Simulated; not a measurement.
# Band gap of NaTaO3 (Pnma) from density functionals to GW

What gap does each level of theory give for NaTaO3 (Pnma), and in what time?

Method: density functionals, hybrids and G0W0, plane waves, PAW.

Report form: the programs' logs are mostly left out.

## (1) Starting point

The structure is orthorhombic, space group Pnma (No. 62). The conventional cell has a = 5.521 Å, b = 7.789 Å, c = 5.477 Å, α = 90.00°, β = 90.00°, γ = 90.00°. Nearest to Na lie 9 O at 2.42 to 2.94 Å. Nearest to Ta lie 6 O at 1.98 Å. Nearest to O lie 2 Ta at 1.98 Å and 3 Na at 2.42 to 2.94 Å. O has 2 Ta at 1.98 Å and 3 Na at 2.43 to 2.74 Å nearest. Farther neighbours and most contacts between anions are not listed.

The cell and positions come from the Crystallography Open Database and are kept as given unless a step says otherwise. Spin-orbit coupling is left out unless a step names it. The default PAW set here is soft_2. Its files were made with PBE.

## (2) LDA on the 4×4×4 mesh

Levels along a band path and on the mesh show where this functional puts the band edges.

This step: DFT, LDA, plane waves, PAW.

Input file input.yaml:

```yaml
crystal:
  lattice:
    - [5.5212, 0.0, 0.0]
    - [0.0, 7.789, 0.0]
    - [0.0, 0.0, 5.4768]
  atoms:
    - { symbol: Na, position: [0.518, 0.25, 0.0023] }
    - { symbol: Na, position: [0.482, 0.75, 0.9977] }
    - { symbol: Na, position: [0.982, 0.75, 0.5023] }
    - { symbol: Na, position: [0.018, 0.25, 0.4977] }
    - { symbol: Ta, position: [0.0, 0.0, 0.0] }
    - { symbol: Ta, position: [0.0, 0.5, 0.0] }
    - { symbol: Ta, position: [0.5, 0.0, 0.5] }
    - { symbol: Ta, position: [0.5, 0.5, 0.5] }
    - { symbol: O, position: [0.9899, 0.25, 0.9384] }
    - { symbol: O, position: [0.0101, 0.75, 0.0616] }
    - { symbol: O, position: [0.5101, 0.75, 0.4384] }
    - { symbol: O, position: [0.4899, 0.25, 0.5616] }
    - { symbol: O, position: [0.2845, 0.031, 0.2143] }
    - { symbol: O, position: [0.7155, 0.531, 0.7857] }
    - { symbol: O, position: [0.2155, 0.969, 0.7143] }
    - { symbol: O, position: [0.7845, 0.469, 0.2857] }
    - { symbol: O, position: [0.7155, 0.969, 0.7857] }
    - { symbol: O, position: [0.2845, 0.469, 0.2143] }
    - { symbol: O, position: [0.7845, 0.031, 0.2857] }
    - { symbol: O, position: [0.2155, 0.531, 0.7143] }
kpoints:
  mp_grid: { grid: [4, 4, 4] }
  band_path:
    path:
      - [[0.0, 0.0, 0.0], [0.5, 0.0, 0.0], [0.5, 0.5, 0.0], [0.0, 0.5, 0.0], [0.0, 0.0, 0.0], [0.0, 0.0, 0.5], [0.5, 0.0, 0.5], [0.5, 0.5, 0.5], [0.0, 0.5, 0.5], [0.0, 0.0, 0.5]]
      - [[0.5, 0.0, 0.0], [0.5, 0.0, 0.5]]
      - [[0.0, 0.5, 0.0], [0.0, 0.5, 0.5]]
      - [[0.5, 0.5, 0.0], [0.5, 0.5, 0.5]]
    npoints: 10
hamiltonian:
  xc: lda
scf:
  occupations: { method: fermi_dirac, width: 0.02 }
  n_extra_bands: 10
output:
  eigenvalues: true
```

On the command line:

```sh
$ dft run input.yaml --threads 16 --pin off --max-ram 82944MiB --backend cuda --events-out ev --progress --plain --runs-dir out --devices 1 --max-vram 78GiB
```

Wall time 2 s (1 × NVIDIA GB200 (shared by 2 runs) with 16 threads of Arm Neoverse V2, shared host); peak memory 1.1 GiB.

Numbers from this step:

```
filled bands         : 80
gap                  : 2.591 eV
valence top at       : Γ
conduction bottom at : Γ
least direct gap     : 2.591 eV
```

Over mesh and path the gap is 2.591 eV, direct, at k = Γ.

## (3) LDA+SOC on the 4×4×4 mesh

This run has two-component orbitals with spin-orbit coupling.

This step: DFT, LDA with spin-orbit coupling, plane waves, PAW.

input.yaml, the sections that differ from step 2:

```yaml
kpoints:
  mp_grid: { grid: [4, 4, 4] }
  band_path:
    path:
      - [0.0, 0.0, 0.0]
      - [0.5, 0.0, 0.0]
      - [0.5, 0.5, 0.0]
      - [0.0, 0.5, 0.0]
      - [0.0, 0.0, 0.5]
      - [0.5, 0.0, 0.5]
      - [0.5, 0.5, 0.5]
      - [0.0, 0.5, 0.5]
    npoints: 1
scf:
  occupations: { method: fixed }
  n_extra_bands: 20
magnetization:
  noncollinear: true
  spin_orbit: true
# crystal, hamiltonian, output: as in step 2
```

Elapsed: 4.7 s, on 1 × NVIDIA GB200 (shared by 2 runs) with 16 threads; peak memory 1.6 GiB; 19 s of CPU time.

Numbers from this step:

- gap: 2.473 eV
- valence top at: Γ
- conduction bottom at: Γ
- least direct gap: 2.473 eV

Over mesh and listed points the gap is 2.473 eV, direct, at k = Γ. LDA+SOC against LDA: 2.473 − 2.591 = −0.118 eV, with the same mesh, set of files (read in its fully relativistic form for the spin-orbit run) and cutoff, and both edges at the same k points. The spin-orbit run sees mesh and listed points alone, so its gap is an upper bound: the coupling can move an edge off these points, and the change over the zone, its sign included where it is small, is not known.

## (4) HSE06 on the 4×2×4 mesh

HSE06 mixes in a quarter of exact exchange at short range.

This step: DFT, HSE06, plane waves, PAW.

input.yaml: that of step 3 with these lines changed.

```diff
@@ -27,3 +27,3 @@
 kpoints:
-  mp_grid: { grid: [4, 4, 4] }
+  mp_grid: { grid: [4, 2, 4] }
   band_path:
@@ -40,9 +40,6 @@
 hamiltonian:
-  xc: lda
+  xc: hse06
 scf:
   occupations: { method: fixed }
-  n_extra_bands: 20
-magnetization:
-  noncollinear: true
-  spin_orbit: true
+  n_extra_bands: 10
 output:
```

It took 18 s on 1 × NVIDIA GB200 (shared by 2 runs) with 16 threads; peak memory 2.3 GiB.

Numbers from this step:

```
gap                     : 4.126 eV
valence top at          : Γ
conduction bottom at    : Γ
least direct gap        : 4.126 eV
exact-exchange fraction : 0.25
```

Over mesh and listed points the gap is 4.126 eV, direct, at k = Γ. HSE06 against LDA: 4.126 − 2.591 = +1.535 eV. The runs also differ in mesh (4×4×4 and 4×2×4), so how much of this comes from the functional alone is not known.

## (5) HSE06+SOC on the 4×2×4 mesh

This step: DFT, HSE06 with spin-orbit coupling, plane waves, PAW.

input.yaml: that of step 4 with these lines changed.

```diff
@@ -43,3 +43,6 @@
   occupations: { method: fixed }
-  n_extra_bands: 10
+  n_extra_bands: 20
+magnetization:
+  noncollinear: true
+  spin_orbit: true
 output:
```

The job ended after 1.7 min (1 × NVIDIA GB200 (shared by 2 runs) with 16 threads; peak memory 5.3 GiB).

Numbers from this step:

```yaml
gap: 4.018 eV
valence_top_at: Γ
conduction_bottom_at: Γ
least_direct_gap: 4.018 eV
exact_exchange_fraction: 0.25
```

Over mesh and listed points the gap is 4.018 eV, direct, at k = Γ. HSE06+SOC against HSE06: 4.018 − 4.126 = −0.108 eV, with the same mesh, set of files (read in its fully relativistic form for the spin-orbit run) and cutoff, and both edges at the same k points. The spin-orbit run sees mesh and listed points alone, so its gap is an upper bound: the coupling can move an edge off these points, and the change over the zone, its sign included where it is small, is not known.

## (6) G0W0@LDA, 4×2×4 mesh, 2919 empty bands, screening to 310 eV, hard PAW files

G0W0 replaces the xc potential by a self-energy built once from the orbitals of the start. Levels are corrected in the window of bands that the input names, at points of the mesh.

This step: G0W0 on LDA, plane waves, PAW.

input.yaml: that of step 5 with these lines changed.

```diff
@@ -28,22 +28,12 @@
   mp_grid: { grid: [4, 2, 4] }
-  band_path:
-    path:
-      - [0.0, 0.0, 0.0]
-      - [0.5, 0.0, 0.0]
-      - [0.5, 0.5, 0.0]
-      - [0.0, 0.5, 0.0]
-      - [0.0, 0.0, 0.5]
-      - [0.5, 0.0, 0.5]
-      - [0.5, 0.5, 0.5]
-      - [0.0, 0.5, 0.5]
-    npoints: 1
 hamiltonian:
-  xc: hse06
+  xc: lda
+  pseudopotentials: { kind: paw, source: dft }
 scf:
   occupations: { method: fixed }
-  n_extra_bands: 20
-magnetization:
-  noncollinear: true
-  spin_orbit: true
-output:
-  eigenvalues: true
+gw:
+  n_empty_bands: 2919
+  ecut_chi: 310.0
+  qp_bands: [v4, c4]
+  qp_kpoints: band_edges
+  screening: { model: contour_deformation }
```

The job ended after 8.9 min (1 × NVIDIA GB200 (shared by 2 runs) with 16 threads; peak memory 37 GiB; 21 min of CPU time).

This step gave:

- bands summed: 3027
- RPA ε∞ on this mesh (eigenvalues): 5.205, 5.300, 5.435
- plane waves in the screening matrix: 2911
- G0W0 gap over the corrected points: 4.238 eV
- k of the valence top: 0, 0, 0
- k of the conduction bottom: 0, 0, 0
- starting gap on the mesh: 2.592 eV
- Z at the valence top: 0.7237
- Z at the conduction bottom: 0.7918
- least direct G0W0 gap over the corrected points: 4.238 eV

Over all 18 irreducible mesh points the G0W0 gap is 4.238 eV, direct, at k = Γ. The LDA gap of this run on the mesh is 2.592 eV. The two states that bound the G0W0 gap lie that far apart at the start, so the correction of the gap is 4.238 − 2.592 = +1.646 eV.

## (7) All levels together

Each gap is the least one over the points named; times are wall times on shared hosts, not benchmarks. A G0W0 time includes the run's own self-consistent start. Runs with listed points see these and the mesh alone, so an edge that moves elsewhere is missed. Rows marked * are further runs, not shown as steps, whose inputs differ from the G0W0 step on the same start in the columns given; solver thresholds can differ too.

```csv
level,mesh,"files, cutoff","bands summed, screening",points,gap (eV),valence top,conduction bottom,least direct gap (eV),time
LDA,4×4×4,"soft_2 PAW, 420 eV",-,mesh and path,2.591,Γ,Γ,2.591,2 s
LDA+SOC,4×4×4,"soft_2 PAW, 420 eV",-,mesh and listed points,2.473,Γ,Γ,2.473,4.7 s
HSE06,4×2×4,"soft_2 PAW, 420 eV",-,mesh and listed points,4.126,Γ,Γ,4.126,18 s
HSE06+SOC,4×2×4,"soft_2 PAW, 420 eV",-,mesh and listed points,4.018,Γ,Γ,4.018,1.7 min
G0W0@LDA*,4×2×4,"hard PAW, 930 eV","811, 120 eV",all 18 irreducible mesh points,4.045,Γ,Γ,4.045,71 s
G0W0@LDA*,4×2×4,"hard PAW, 930 eV","1620, 200 eV",all 18 irreducible mesh points,4.154,Γ,Γ,4.154,2.9 min
G0W0@LDA,4×2×4,"hard PAW, 930 eV","3027, 310 eV",all 18 irreducible mesh points,4.238,Γ,Γ,4.238,8.9 min
G0W0@LDA*,4×4×4,"hard PAW, 930 eV","811, 120 eV",all 27 irreducible mesh points,4.054,Γ,Γ,4.054,2.7 min
```

## (8) Outcome

- LDA, over mesh and path: 2.591 eV
- LDA+SOC, over mesh and listed points: 2.473 eV
- HSE06, over mesh and listed points: 4.126 eV
- HSE06+SOC, over mesh and listed points: 4.018 eV
- G0W0@LDA (3027 bands, 4×2×4), over all 18 irreducible mesh points: 4.238 eV
- known limits: finite bands, screening cutoff and k mesh; no spin-orbit coupling in G0W0

**Reading.** The rows run from 2.473 eV (LDA+SOC) to 4.238 eV (G0W0@LDA (3027 bands, 4×2×4)). They differ in mesh, files, plane-wave cutoff, bands and screening cutoff of G0W0 and the points over which the gap was sought as well as in level, so only pairs that share these are like for like. LDA+SOC against LDA: 2.473 − 2.591 = −0.118 eV, with the same mesh, set of files (read in its fully relativistic form for the spin-orbit run) and cutoff, and both edges at the same k points. The spin-orbit run sees mesh and listed points alone, so its gap is an upper bound: the coupling can move an edge off these points, and the change over the zone, its sign included where it is small, is not known. HSE06+SOC against HSE06: 4.018 − 4.126 = −0.108 eV, with the same mesh, set of files (read in its fully relativistic form for the spin-orbit run) and cutoff, and both edges at the same k points. The spin-orbit run sees mesh and listed points alone, so its gap is an upper bound: the coupling can move an edge off these points, and the change over the zone, its sign included where it is small, is not known. G0W0@LDA (3027 bands, 4×2×4) moves the gap of its own start on the mesh by 4.238 − 2.592 = +1.646 eV, between the same two levels. Both edges that LDA shows over mesh and path lie at k points where levels were corrected. Levels at other points were not corrected, so a lower G0W0 gap elsewhere in the zone is not ruled out. What spin-orbit coupling does to the G0W0 levels was not computed, so no sum with the G0W0 gap is formed. For G0W0@LDA: from 811 bands and 120 eV to 3027 bands and 310 eV the gap moves by 4.238 − 4.045 = +0.193 eV (rung by rung 4.045, 4.154, 4.238 eV); bands and screening cutoff rise together, so their parts are not told apart. A line in one over the bands through the two highest rungs gives 4.238 + (4.238 − 4.154) × 1620 / (3027 − 1620) = 4.335 eV, and through the pair below 4.154 + (4.154 − 4.045) × 811 / (1620 − 811) = 4.263 eV. The two differ by 0.072 eV, not under the 0.030 eV asked, so the law does not hold well over these rungs and the limit is not known. With the 4×4×4 mesh in place of the 4×2×4 mesh and all else as in the G0W0@LDA row with 811 bands, the gap differs by 4.054 − 4.045 = +0.009 eV, and that of the start by 2.598 − 2.592 = +0.006 eV. The G0W0 runs are scalar-relativistic. G0W0 is shown with one set of atomic data (hard PAW), so the error from the files is not known here. Failed or unusable runs of this series, left out of the table: G0W0@HSE06 (4×2×4 mesh, hard PAW files, 930 eV, 1512 empty bands) reached its time limit after 16 min; G0W0@PBE0 (4×2×4 mesh, hard PAW files, 930 eV, 1512 empty bands) reached its time limit after 12 min.

[Paths, hosts, dates, memory and timing lines, banners, echoed tables and standing remarks are left out of the program output.]

[Logs are printed without paths, hosts, clocks, repeated set-up lines and the standing remarks that a program may print on its own settings, such as how far it seeks lower states.]

[Runs of the session that timed out or met a known fault of the program may be left out.]

[Cells called generated may have been cut or substituted from an entry of the Crystallography Open Database or the Materials Project.]

[Hosts, paths, dates, database ids (printed as entryN), source tags and the programs' standing remarks are cut or masked in the printed files.]

[Where an RPA ε∞ is given, it is that of the G0W0 mesh and is not shown converged in it. Names of k-points follow the symmetry that the program found, which can be lower than the space group named. Band edges on a path are those of the sampled points; other points can move an edge, and change direct to indirect where valleys lie close.]

[Hybrid gaps are those of their k-mesh and are not shown converged in it.]
